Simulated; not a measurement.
Records of electronic-structure calculations.

```yaml
crystal:
  lattice:
    - [4.1526084, 0.0, 0.0]
    - [0.0, 4.1526084, 0.0]
    - [0.0, 0.0, 4.1526084]
  atoms:
    - { symbol: La, position: [0.0, 0.0, 0.0] }
    - { symbol: B, position: [0.80012182, 0.5, 0.5] }
    - { symbol: B, position: [0.19987818, 0.5, 0.5] }
    - { symbol: B, position: [0.5, 0.5, 0.80012182] }
    - { symbol: B, position: [0.5, 0.5, 0.19987818] }
    - { symbol: B, position: [0.5, 0.19987818, 0.5] }
    - { symbol: B, position: [0.5, 0.80012182, 0.5] }
basis:
  ecutwfc: 500
  xc_grid: 2
hamiltonian:
  xc: r2scan
  pseudopotentials: { kind: paw, paw: { folder: soft_1 } }
kpoints:
  mp_grid: { grid: [9, 9, 9] }
scf:
  occupations: { method: fermi_dirac, width: 0.05 }
  max_iter: 150
output:
  forces: true
  stress: true
relax:
  f_tol: 0.01
  max_steps: 60
  cell: {}
checkpoint:
  write: "../r2scan.run"
  compress: false
  write_wavefunctions: false
  write_every: 100000
# title: LaB6 (Pm-3m): relaxation for a chemical potential
# method: plane-wave PAW DFT, r2SCAN; relaxation of a reference phase for chemical potentials; PAW set soft_1
# program: unnamed code
# settings: cutoff 500 eV, 9×9×9 k-mesh, smearing width 0.05 eV, PAW set soft 1
# cost: 1 run, 7.7 s in all on 4 threads of Arm Neoverse V2, shared host (the runs of this entry)
# formation energy from La (dhcp) and B (alpha-rhombohedral (B12)): -0.627 eV/atom
# volume per atom, start and end: 10.23 and 10.23 Å³
# cell vectors at the end, lengths: 4.152, 4.152, 4.152 Å
```

Measured cost of this study's runs, whether or not they are used above (cell relaxation, r2SCAN, cutoff 500 eV), all on 2 threads of Arm Neoverse V2, shared host:

| formula | atoms | k-mesh | wall time |
| --- | --- | --- | --- |
| La | 4 | 12×12×4 | 61 s |
| B | 12 | 7×7×7 | 40 s |

[Logs are printed without paths, hosts, clocks, repeated set-up lines and the standing remarks that a program may print on its own settings, such as how far it seeks lower states.]

[Hosts, paths, dates, database ids (printed as entryN), source tags and the programs' standing remarks are cut or masked in the printed files.]
